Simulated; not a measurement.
# La2O3 (P-3m1): mode 10 Eu against volume, fitted and tested on a withheld row

System: La2O3 (P-3m1), 3 O and 2 La in the cell. From the study “Phonons of La2O3 (P-3m1) against volume”.

Method: DFT LDA, scalar-relativistic, plane waves, PAW; PAW set soft_1. Settings shared by all rows: cutoff 420 eV, 9×9×4 k-mesh. These are harmonic frequencies at zero temperature: anharmonic shifts, linewidths and thermal expansion are left out. Spin-orbit coupling is left out, which can matter for the heavy elements here. The PAW files were made for PBE; the program adapts parts of them to the functional of the run, but their partial waves stay those of PBE, an approximation that was not tested in this session. Only the zone centre was solved, so an instability at another wavevector cannot show here.

Without the LO-TO term; each mode is tracked from rest by its pattern, and modes that stay within 0.3 cm⁻¹ of each other stand once; shape and atoms are relaxed in each cell where symmetry leaves them free.

The table, with one value held back:

```csv
volume (Å³/atom),mode 10 Eu (cm⁻¹)
13.987,433.54
14.298,420.96
14.609,408.89
14.92,397.33
15.231,386.17
15.386,380.70
15.541,375.34
15.852,?
16.163,354.42
16.474,344.30
```

**Question.** What mode 10 Eu should the row at volume = 15.852 Å³/atom hold? Fit a suitable law to the other rows.

**Law.** A mode obeys ln ω = const − γ ln V where its Grüneisen parameter γ is constant; over this range γ drifts, so a cubic in u = ln(V/15.386) is fitted. In symbols, ln ω = c0 + c1 u + c2 u² + c3 u³, with mode 10 Eu in cm⁻¹.

**Fit.** Least squares on 9 rows gives c0 = 5.942, c1 = -1.4094, c2 = -0.73115 and c3 = -2.5941.

```csv
volume (Å³/atom),ln ω,computed,fit,computed − fit
13.987,6.0720,433.54,433.530,0.010
14.298,6.0425,420.96,420.925,0.035
14.609,6.0134,408.89,408.885,0.005
14.92,5.9848,397.33,397.315,0.015
15.231,5.9563,386.17,386.139,0.031
15.386,5.9420,380.70,380.696,0.004
15.541,5.9278,375.34,375.327,0.013
16.163,5.8705,354.42,354.419,0.001
16.474,5.8415,344.30,344.282,0.018
```

At u = 0 the slope gives γ = −c1 = 1.41, and γ changes by −2 c2 = 1.46 per unit of ln V.

**Prediction.** At volume = 15.852 Å³/atom, the fit gives ln ω = 5.8992, so the law predicts 364.755 cm⁻¹. The computed value is 364.76 cm⁻¹, within one unit of its last digit of the prediction. The row lies between fitted rows, so this is an interpolation.

Wall times in the study that this comes from, which may hold more runs than are used here (LDA, La2O3, 5 atoms, k-mesh 9×9×4, cutoff 420 eV), all on 4 threads of Arm Neoverse V2, shared host:

| run | runs | wall time |
| --- | --- | --- |
| cell relaxation | 11 | 5.2 to 17 s each |
| DFPT phonons and Raman tensors | 1 | 6.2 min |
| DFPT phonons | 9 | 79 to 89 s each |

[Logs are printed without paths, hosts, clocks, repeated set-up lines and the standing remarks that a program may print on its own settings, such as how far it seeks lower states.]

[Hosts, paths, dates, database ids (printed as entryN), source tags and the programs' standing remarks are cut or masked in the printed files.]
